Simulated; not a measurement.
# How well the gap of SiO2 (P4_32_12) can be computed, part 2 of 3

Aim: a best estimate of the quasiparticle gap of SiO2 (P4_32_12), with each correction and its cost laid out.

Density functionals, hybrids, G0W0, plane waves, PAW. Known limits of the many-body steps: not at the basis limit; coarse k mesh.

So far. Step 4 (PBE0): The gap stands +2.84 eV against LDA. Step 5 (Dielectric tensor): One over ε∞ averages 0.41, above the quarter of exact exchange in PBE0, which should therefore fall short.

In doubt: masses and optical values from hybrid runs of this build are listed as unsure (step 10), which bears on the screening that GW takes from such a start.

### 6. G0W0, 4×4×2 mesh, 141 empty bands, screening to 54 eV, PAW set soft_1 files

Now the one-shot GW correction: screening in the RPA, then the self-energy of the levels asked for. This step takes PAW set soft_1 files.

This step: G0W0 on LDA, plane waves, PAW; PAW set soft_1.

input.yaml

```yaml
crystal:
  lattice:
    - [4.9329, 0.0, 0.0]
    - [0.0, 4.9329, 0.0]
    - [0.0, 0.0, 6.4645]
  atoms:
    - { symbol: Si, position: [0.817705, 0.817705, 0.5] }
    - { symbol: Si, position: [0.682295, 0.317705, 0.25] }
    - { symbol: Si, position: [0.182295, 0.182295, 0.0] }
    - { symbol: Si, position: [0.317705, 0.682295, 0.75] }
    - { symbol: O, position: [0.26834, 0.36457, 0.80193] }
    - { symbol: O, position: [0.13543, 0.76834, 0.55193] }
    - { symbol: O, position: [0.73166, 0.63543, 0.30193] }
    - { symbol: O, position: [0.86457, 0.23166, 0.05193] }
    - { symbol: O, position: [0.76834, 0.13543, 0.44807] }
    - { symbol: O, position: [0.63543, 0.73166, 0.69807] }
    - { symbol: O, position: [0.23166, 0.86457, 0.94807] }
    - { symbol: O, position: [0.36457, 0.26834, 0.19807] }
kpoints:
  mp_grid: { grid: [4, 4, 2] }
hamiltonian:
  xc: lda
  pseudopotentials: { kind: paw, paw: { folder: soft_1 }, xc_functional: pbe }
scf:
  occupations: { method: fixed }
gw:
  n_empty_bands: 141
  ecut_chi: 54
  qp_bands: [v4, c4]
  qp_kpoints: band_edges
  screening: { model: contour_deformation }
```

Run with:

```
dft run input.yaml --threads 3 --pin off --max-ram 92160MiB --backend cuda --events-out ev --progress --plain --runs-dir out --devices 1 --max-vram 13GiB
```

Numbers of over 12 decimals in the logs are rounded to 6 here.

Log:

```text
GPUs: using 1 of 1 available (devices: 1).
[...]
GPU FFT provider: cuFFT
GPU libraries: cuBLAS 13.8.2, cuFFT 12.4.0, cuSOLVER 12.3.4
Crystal: 12 atoms, lattice volume = 157.304 Å³
Basis set: ecut = 420 eV, 3097 PW (Γ)
Bands: 44, of which v1, the nominal top of the filled ones, is band 32 counted from 1 (31 counted from 0)
Symmetry: 8 space group operations
[...]
k-points: 12 of 32
[...]
0    36     11.0016    -6.0269    -3.7664   -12.0065  0.8613    13.2484    13.2147  root
[...]
11    33     10.6760    -8.3046    -3.7072   -14.2336  0.8527    12.9340    12.8978  root
    11    34     10.6760    -8.3046    -3.7072   -14.2336  0.8527    12.9340    12.8978  root
    11    35     10.6760    -8.3046    -3.7072   -14.2336  0.8527    12.9340    12.8978  root
    11    36     10.6760    -8.3046    -3.7072   -14.2336  0.8527    12.9340    12.8978  root
[key lines of the parts left out:]
SCF converged after 8 iterations
Free energy (F): -6890.679919 eV
Fermi energy:    1.864915 eV
```

The job ended after 11 s (1 × NVIDIA H100 80GB HBM3 (shared by 6 runs) with 3 threads of AMD EPYC 7R13 (Zen 3), shared host; peak memory 1.2 GiB; 18 s of CPU time).

This step gave:

```yaml
bands_summed: 173
rpa_eps_infinity_on_this_mesh_eigenvalues: 2.345, 2.409, 2.409
plane_waves_in_the_screening_matrix: 135
g0w0_gap_on_the_mesh: 8.355 eV
k_of_the_valence_top: 0, 0, 0
k_of_the_conduction_bottom: 0, 0, 0
starting_gap_on_the_mesh: 5.480 eV
least_direct_g0w0_gap_on_the_computed_points: 8.355 eV
```

The gap on the mesh goes from 5.48 eV to 8.36 eV, a correction of +2.88 eV. Between the two edge states, bare exchange in place of the xc potential would open the gap by 10.74 eV, and correlation takes back 7.87 eV.

### 7. G0W0, 4×4×2 mesh, 400 empty bands, screening to 108 eV, PAW set soft_1 files

Another rung: the empty bands reach about as high as the screening cutoff, so the two stay in balance.

Changes to input.yaml since step 6:

```diff
@@ -26,4 +26,4 @@
 gw:
-  n_empty_bands: 141
-  ecut_chi: 54
+  n_empty_bands: 400
+  ecut_chi: 108
   qp_bands: [v4, c4]
```

Log:

```text
GPUs: using 1 of 1 available (devices: 1).
[...]
GPU FFT provider: cuFFT
GPU libraries: cuBLAS 13.8.2, cuFFT 12.4.0, cuSOLVER 12.3.4
Crystal: 12 atoms, lattice volume = 157.304 Å³
Basis set: ecut = 420 eV, 3097 PW (Γ)
Bands: 44, of which v1, the nominal top of the filled ones, is band 32 counted from 1 (31 counted from 0)
Symmetry: 8 space group operations
[...]
k-points: 12 of 32
[...]
0    36     11.0016    -6.0269    -4.0452   -12.0065  0.8578    12.9611    12.9360  root
[...]
11    33     10.6760    -8.3046    -3.9358   -14.2336  0.8474    12.6973    12.6692  root
    11    34     10.6760    -8.3046    -3.9358   -14.2336  0.8474    12.6973    12.6692  root
    11    35     10.6760    -8.3046    -3.9358   -14.2336  0.8474    12.6973    12.6692  root
    11    36     10.6760    -8.3046    -3.9358   -14.2336  0.8474    12.6973    12.6692  root
[key lines of the parts left out:]
SCF converged after 8 iterations
Free energy (F): -6890.679919 eV
Fermi energy:    1.864915 eV
```

Wall time 24 s (1 × NVIDIA H100 80GB HBM3 (shared by 6 runs) with 3 threads); peak memory 1.7 GiB; 38 s of CPU time.

Numbers from this step:

```yaml
bands_summed: 432
rpa_eps_infinity_on_this_mesh_eigenvalues: 2.335, 2.402, 2.402
plane_waves_in_the_screening_matrix: 387
g0w0_gap_on_the_mesh: 8.496 eV
k_of_the_valence_top: 0, 0, 0
k_of_the_conduction_bottom: 0, 0, 0
starting_gap_on_the_mesh: 5.480 eV
least_direct_g0w0_gap_on_the_computed_points: 8.496 eV
```

Against the run with 4×4×2 mesh, 141 empty bands, screening to 54 eV, PAW set soft_1 files, the gap moves by +0.14 eV.

### 8. G0W0, 4×4×2 mesh, 862 empty bands, screening to 180 eV, PAW set soft_1 files

Changes to input.yaml since step 7:

```diff
@@ -26,4 +26,4 @@
 gw:
-  n_empty_bands: 400
-  ecut_chi: 108
+  n_empty_bands: 862
+  ecut_chi: 180.0
   qp_bands: [v4, c4]
```

Log:

```text
GPUs: using 1 of 1 available (devices: 1).
[...]
GPU FFT provider: cuFFT
GPU libraries: cuBLAS 13.8.2, cuFFT 12.4.0, cuSOLVER 12.3.4
Crystal: 12 atoms, lattice volume = 157.304 Å³
Basis set: ecut = 420 eV, 3097 PW (Γ)
Bands: 44, of which v1, the nominal top of the filled ones, is band 32 counted from 1 (31 counted from 0)
Symmetry: 8 space group operations
[...]
k-points: 12 of 32
[...]
GPU buffer pool allocated for 58320 grid points (all kernels)
[...]
SCF iter   1: F=—  HF=-6896.770291 eV  |F-HF|=—  |Δ(HF+E_count)|=         —  Δρ=1.21e-1  dr2=2.05e1  ethr=3.10e-3  ⟨swp⟩=4.6  Hψ=2141  notcnv=0  defer=106
[...]
SCF iter   8: F=-6890.679919 eV  HF=-6890.679919 eV  |F-HF|=2.53e-9  |Δ(HF+E_count)|=   5.65e-8  Δρ=1.79e-6  dr2=4.60e-9  ethr=1.56e-10  ⟨swp⟩=13.3  Hψ=2577  notcnv=0
SCF 1 converged in 8 iterations: F = -6890.679919 eV  dr2 = 4.60e-9
[...]
G₀W₀ screening: q 1/12
[... further progress lines ...]
SCF converged after 8 iterations
Free energy (F): -6890.679919 eV
[...]
Internal energy: -6890.679919 eV  (E = F + TS)
E sigma→0 (E₀):  -6890.679919 eV
Fermi energy:    1.864915 eV
[...]
--- Band table (eV; the first three rows and the last of 12) ---
  k-point 0: bands = [... 28 lower, 1.0212, 1.3943, 1.3943, 1.8649, 7.3450, 10.3793, 10.3793, 11.0016, ... 8 higher]
  k-point 1: bands = [... 28 lower, 1.1362, 1.1362, 1.4453, 1.4453, 8.7514, 8.7514, 10.7765, 10.7765, ... 8 higher]
  k-point 2: bands = [... 28 lower, 0.9199, 1.3051, 1.3273, 1.6950, 8.0317, 10.5255, 10.5266, 10.7721, ... 8 higher]
  k-point 11: bands = [... 28 lower, 1.3601, 1.3601, 1.3601, 1.3601, 10.6760, 10.6760, 10.6760, 10.6760, ... 8 higher]
[...]
0    29      1.0212   -26.4456     4.0639   -20.5834  0.7992    -0.8058    -0.7771  root
     0    30      1.3943   -26.7510     4.0790   -20.9059  0.7988    -0.3989    -0.3718  root
     0    31      1.3943   -26.7510     4.0790   -20.9059  0.7988    -0.3989    -0.3718  root
     0    32      1.8649   -26.7181     4.0130   -20.9828  0.8000     0.1177     0.1427  root
     0    33      7.3450    -7.8905    -3.5222   -12.8979  0.8620     8.8416     8.8301  root
     0    34     10.3793    -6.3174    -4.1172   -12.2218  0.8564    12.1873    12.1665  root
     0    35     10.3793    -6.3174    -4.1172   -12.2218  0.8564    12.1873    12.1665  root
     0    36     11.0016    -6.0269    -4.1448   -12.0065  0.8576    12.8585    12.8363  root
     1    29      1.1362   -26.3311     4.0701   -20.4612  0.7991    -0.6924    -0.6635  root
     1    30      1.1362   -26.3311     4.0701   -20.4612  0.7991    -0.6924    -0.6635  root
     1    31      1.4453   -26.3183     4.0508   -20.4921  0.7993    -0.3578    -0.3300  root
     1    32      1.4453   -26.3183     4.0508   -20.4921  0.7993    -0.3578    -0.3300  root
     1    33      8.7514    -8.8963    -3.6429   -14.1958  0.8525    10.4237    10.4080  root
     1    34      8.7514    -8.8963    -3.6429   -14.1958  0.8525    10.4237    10.4080  root
     1    35     10.7765    -5.9516    -4.1675   -11.9298  0.8566    12.6087    12.5871  root
     1    36     10.7765    -5.9516    -4.1675   -11.9298  0.8566    12.6087    12.5871  root
     2    29      0.9199   -26.2731     4.0917   -20.3616  0.7984    -0.9300    -0.8999  root
     2    30      1.3051   -26.6494     4.0777   -20.7991  0.7988    -0.4950    -0.4674  root
     2    31      1.3273   -26.6342     4.0794   -20.7793  0.7989    -0.4759    -0.4483  root
     2    32      1.6950   -26.4881     4.0090   -20.7381  0.7999    -0.0719    -0.0459  root
     2    33      8.0317    -8.2896    -3.5525   -13.3909  0.8579     9.5935     9.5805  root
     2    34     10.5255    -6.4987    -4.0399   -12.3106  0.8554    12.3181    12.2975  root
     2    35     10.5266    -6.4290    -4.1006   -12.3215  0.8552    12.3396    12.3184  root
     2    36     10.7721    -7.7760    -4.1803   -13.8838  0.8508    12.7242    12.6996  root
[...]
11    29      1.3601   -26.4664     4.0458   -20.6572  0.7988    -0.4305    -0.4031  root
    11    30      1.3601   -26.4664     4.0458   -20.6572  0.7988    -0.4305    -0.4031  root
    11    31      1.3601   -26.4664     4.0458   -20.6572  0.7988    -0.4305    -0.4031  root
    11    32      1.3601   -26.4664     4.0458   -20.6572  0.7988    -0.4305    -0.4031  root
    11    33     10.6760    -8.3046    -4.0560   -14.2336  0.8460    12.5732    12.5491  root
    11    34     10.6760    -8.3046    -4.0560   -14.2336  0.8460    12.5732    12.5491  root
    11    35     10.6760    -8.3046    -4.0560   -14.2336  0.8460    12.5732    12.5491  root
    11    36     10.6760    -8.3046    -4.0560   -14.2336  0.8460    12.5732    12.5491  root
```

Wall time 75 s (1 × NVIDIA H100 80GB HBM3 (shared by 6 runs) with 3 threads); peak memory 3.2 GiB; 2.3 min of CPU time.

Numbers from this step:

* bands summed: 894
* RPA ε∞ on this mesh (eigenvalues): 2.321, 2.383, 2.383
* plane waves in the screening matrix: 855
* q-points in the mesh: 32
* G0W0 gap on the mesh: 8.687 eV
* k of the valence top: 0, 0, 0
* k of the conduction bottom: 0, 0, 0
* starting gap on the mesh: 5.480 eV
* Z at the valence top: 0.8000
* Z at the conduction bottom: 0.8620
* least direct G0W0 gap on the computed points: 8.687 eV

Against the run with 4×4×2 mesh, 400 empty bands, screening to 108 eV, PAW set soft_1 files, the gap moves by +0.19 eV.

Limits: finite bands, cutoff and mesh; coarse k mesh. v1 is the top filled band, c1 the lowest empty one. The levels before and after the correction (eV, zero at the valence-band top of each column):

|  | conduction bottom | valence top |
| --- | --- | --- |
| Kohn-Sham | 5.48 | 0.00 |
| G0W0 | 8.69 | 0.00 |

|  | level | occupation | energy (eV) |
| --- | --- | --- | --- |
| Kohn-Sham | Γ v4 | 2 | -0.844 |
| Kohn-Sham | Γ v3-v2 | 2 | -0.471 |
| Kohn-Sham | Γ v1 | 2 | 0.000 |
| Kohn-Sham | Γ c1 | 0 | 5.480 |
| Kohn-Sham | Γ c2-c3 | 0 | 8.514 |
| Kohn-Sham | Γ c4 | 0 | 9.137 |
| G0W0 | Γ v4 | 2 | -0.920 |
| G0W0 | Γ v3-v2 | 2 | -0.514 |
| G0W0 | Γ v1 | 2 | 0.000 |
| G0W0 | Γ c1 | 0 | 8.687 |
| G0W0 | Γ c2-c3 | 0 | 12.024 |
| G0W0 | Γ c4 | 0 | 12.694 |

How the two edges are built up, in eV (the quasiparticle level is the starting level plus Σx plus Σc less Vxc):

| run | edge | start | Σx | Σc | Vxc | Z | QP |
| --- | --- | --- | --- | --- | --- | --- | --- |
| 173 bands | valence top | 1.86 | -26.72 | 4.48 | -20.98 | 0.81 | 0.61 |
| 173 bands | conduction bottom | 7.34 | -7.89 | -3.38 | -12.90 | 0.87 | 8.97 |
| 432 bands | valence top | 1.86 | -26.72 | 4.27 | -20.98 | 0.80 | 0.40 |
| 432 bands | conduction bottom | 7.34 | -7.89 | -3.46 | -12.90 | 0.86 | 8.89 |
| 894 bands | valence top | 1.86 | -26.72 | 4.01 | -20.98 | 0.80 | 0.14 |
| 894 bands | conduction bottom | 7.34 | -7.89 | -3.52 | -12.90 | 0.86 | 8.83 |

### 9. G0W0@LDA, 2×2×2 mesh, 400 empty bands, screening to 108 eV, PAW set soft_1 files

Only the mesh changes. It samples the long-range screening, which converges on its own terms. Bands and cutoff differ from the step before, so it is read against an earlier run that matches them.

Changes to input.yaml since step 8:

```diff
@@ -19,3 +19,3 @@
 kpoints:
-  mp_grid: { grid: [4, 4, 2] }
+  mp_grid: { grid: [2, 2, 2] }
 hamiltonian:
@@ -26,4 +26,4 @@
 gw:
-  n_empty_bands: 862
-  ecut_chi: 180.0
+  n_empty_bands: 400
+  ecut_chi: 108
   qp_bands: [v4, c4]
```

Log:

```text
GPUs: using 1 of 1 available (devices: 1).
[...]
GPU FFT provider: cuFFT
GPU libraries: cuBLAS 13.8.2, cuFFT 12.4.0, cuSOLVER 12.3.4
Crystal: 12 atoms, lattice volume = 157.304 Å³
Basis set: ecut = 420 eV, 3097 PW (Γ)
Bands: 44, of which v1, the nominal top of the filled ones, is band 32 counted from 1 (31 counted from 0)
Symmetry: 8 space group operations
[...]
k-points: 6 of 8
[...]
0    36     11.0020    -5.9853    -4.0896   -12.0062  0.8562    12.9592    12.9332  root
[...]
5    33     10.6768    -8.2838    -3.9612   -14.2331  0.8464    12.6936    12.6650  root
     5    34     10.6768    -8.2838    -3.9612   -14.2331  0.8464    12.6936    12.6650  root
     5    35     10.6768    -8.2838    -3.9612   -14.2331  0.8464    12.6936    12.6650  root
     5    36     10.6768    -8.2838    -3.9612   -14.2331  0.8464    12.6936    12.6650  root
[key lines of the parts left out:]
SCF converged after 7 iterations
Free energy (F): -6890.668753 eV
Fermi energy:    1.866569 eV
```

Wall time 13 s (1 × NVIDIA H100 80GB HBM3 (shared by 6 runs) with 3 threads); peak memory 1.3 GiB; 14 s of CPU time.

This step gave:

```yaml
bands_summed: 432
rpa_eps_infinity_on_this_mesh_eigenvalues: 2.337, 2.422, 2.422
plane_waves_in_the_screening_matrix: 387
g0w0_gap_on_the_mesh: 8.516 eV
k_of_the_valence_top: 0, 0, 0
k_of_the_conduction_bottom: 0, 0, 0
starting_gap_on_the_mesh: 5.479 eV
least_direct_g0w0_gap_on_the_computed_points: 8.516 eV
```

Against the run with 4×4×2 mesh, 400 empty bands, screening to 108 eV, PAW set soft_1 files, the gap moves by +0.02 eV.

### 10. G0W0@HSE06, 4×4×2 mesh, 400 empty bands, screening to 108 eV, PAW set soft_1 files

One-shot GW remembers its start. Another functional's orbitals and levels show by how much.

This step: G0W0 on HSE06, plane waves, PAW; PAW set soft_1.

Changes to input.yaml since step 9:

```diff
@@ -19,6 +19,6 @@
 kpoints:
-  mp_grid: { grid: [2, 2, 2] }
+  mp_grid: { grid: [4, 4, 2] }
 hamiltonian:
-  xc: lda
-  pseudopotentials: { kind: paw, paw: { folder: soft_1 }, xc_functional: pbe }
+  xc: hse06
+  pseudopotentials: { kind: paw, paw: { folder: soft_1 } }
 scf:
```

Log:

```text
GPUs: using 1 of 1 available (devices: 1).
[...]
GPU FFT provider: cuFFT
GPU libraries: cuBLAS 13.8.2, cuFFT 12.4.0, cuSOLVER 12.3.4
Crystal: 12 atoms, lattice volume = 157.304 Å³
Basis set: ecut = 420 eV, 3097 PW (Γ)
Bands: 44, of which v1, the nominal top of the filled ones, is band 32 counted from 1 (31 counted from 0)
Symmetry: 8 space group operations
[...]
k-points: 12 of 32
[...]
0    35     11.6190    -5.9321    -3.5613   -10.6398  0.8825    12.7710    12.7653  root
     0    36     12.2870    -5.7142    -3.5743   -10.4626  0.8831    13.4672    13.4611  root
[...]
11    33     11.9376    -7.6077    -3.4660   -12.3426  0.8757    13.2139    13.2065  root
    11    34     11.9376    -7.6077    -3.4660   -12.3426  0.8757    13.2139    13.2065  root
    11    35     11.9376    -7.6077    -3.4660   -12.3426  0.8757    13.2139    13.2065  root
    11    36     11.9376    -7.6077    -3.4660   -12.3426  0.8757    13.2139    13.2065  root
[key lines of the parts left out:]
Free energy (F): -7097.530421 eV
Fermi energy:    0.864235 eV
```

Run time: 62 s. Hardware: 1 × NVIDIA H100 80GB HBM3 (shared by 6 runs) with 3 threads; peak memory 2 GiB; 66 s of CPU time.

This step gave:

```
bands summed                                 : 432
RPA ε∞ on this mesh (eigenvalues)            : 2.057, 2.102, 2.102
plane waves in the screening matrix          : 387
G0W0 gap on the mesh                         : 9.348 eV
k of the valence top                         : 0, 0, 0
k of the conduction bottom                   : 0, 0, 0
starting gap on the mesh                     : 7.550 eV
least direct G0W0 gap on the computed points : 9.348 eV
```

Against the run with 4×4×2 mesh, 400 empty bands, screening to 108 eV, PAW set soft_1 files on LDA, the gap moves by +0.85 eV, while the start moved by +2.07 eV.

### 11. G0W0@LDA, 4×4×2 mesh, 400 empty bands, screening to 108 eV, plasmon pole, PAW set soft_1 files

A plasmon pole stands in for the full frequency dependence of the screening; this run shows what that costs in accuracy.

This step: G0W0 on LDA, plane waves, PAW; PAW set soft_1.

Changes to input.yaml since step 10:

```diff
@@ -21,4 +21,4 @@
 hamiltonian:
-  xc: hse06
-  pseudopotentials: { kind: paw, paw: { folder: soft_1 } }
+  xc: lda
+  pseudopotentials: { kind: paw, paw: { folder: soft_1 }, xc_functional: pbe }
 scf:
@@ -30,2 +30,2 @@
   qp_kpoints: band_edges
-  screening: { model: contour_deformation }
+  screening: { model: godby_needs }
```

Log:

```text
GPUs: using 1 of 1 available (devices: 1).
[...]
GPU FFT provider: cuFFT
GPU libraries: cuBLAS 13.8.2, cuFFT 12.4.0, cuSOLVER 12.3.4
Crystal: 12 atoms, lattice volume = 157.304 Å³
Basis set: ecut = 420 eV, 3097 PW (Γ)
Bands: 44, of which v1, the nominal top of the filled ones, is band 32 counted from 1 (31 counted from 0)
Symmetry: 8 space group operations
[...]
k-points: 12 of 32
[...]
0    36     11.0016    -6.0269    -4.0036   -12.0065  0.8637    12.9955    12.9775  root
[...]
11    33     10.6760    -8.3046    -3.8931   -14.2336  0.8541    12.7322    12.7119  root
    11    34     10.6760    -8.3046    -3.8931   -14.2336  0.8541    12.7322    12.7119  root
    11    35     10.6760    -8.3046    -3.8931   -14.2336  0.8541    12.7322    12.7119  root
    11    36     10.6760    -8.3046    -3.8931   -14.2336  0.8541    12.7322    12.7119  root
[key lines of the parts left out:]
SCF converged after 8 iterations
Free energy (F): -6890.679919 eV
Fermi energy:    1.864915 eV
```

Run time: 32 s. Hardware: 1 × NVIDIA H100 80GB HBM3 (shared by 6 runs) with 3 threads; peak memory 2 GiB.

Numbers from this step:

| Item | Value |
| --- | --- |
| bands summed | 432 |
| plasmon-pole fit frequency | 23.69 eV |
| RPA ε∞ on this mesh (eigenvalues) | 2.335, 2.402, 2.402 |
| plane waves in the screening matrix | 387 |
| G0W0 gap on the mesh | 8.473 eV |
| k of the valence top | 0, 0, 0 |
| k of the conduction bottom | 0, 0, 0 |
| starting gap on the mesh | 5.480 eV |
| least direct G0W0 gap on the computed points | 8.473 eV |

Against the run with 4×4×2 mesh, 400 empty bands, screening to 108 eV, PAW set soft_1 files, the gap moves by −0.02 eV.

(Continued in part 3 of 3.)

[Paths, hosts, dates, memory and timing lines, banners, echoed tables and standing remarks are left out of the program output.]

[Logs are printed without paths, hosts, clocks, repeated set-up lines and the standing remarks that a program may print on its own settings, such as how far it seeks lower states.]

[Runs of the session that timed out or met a known fault of the program may be left out.]

[Cells called generated may have been cut or substituted from an entry of the Crystallography Open Database or the Materials Project.]

[Hosts, paths, dates, database ids (printed as entryN), source tags and the programs' standing remarks are cut or masked in the printed files.]
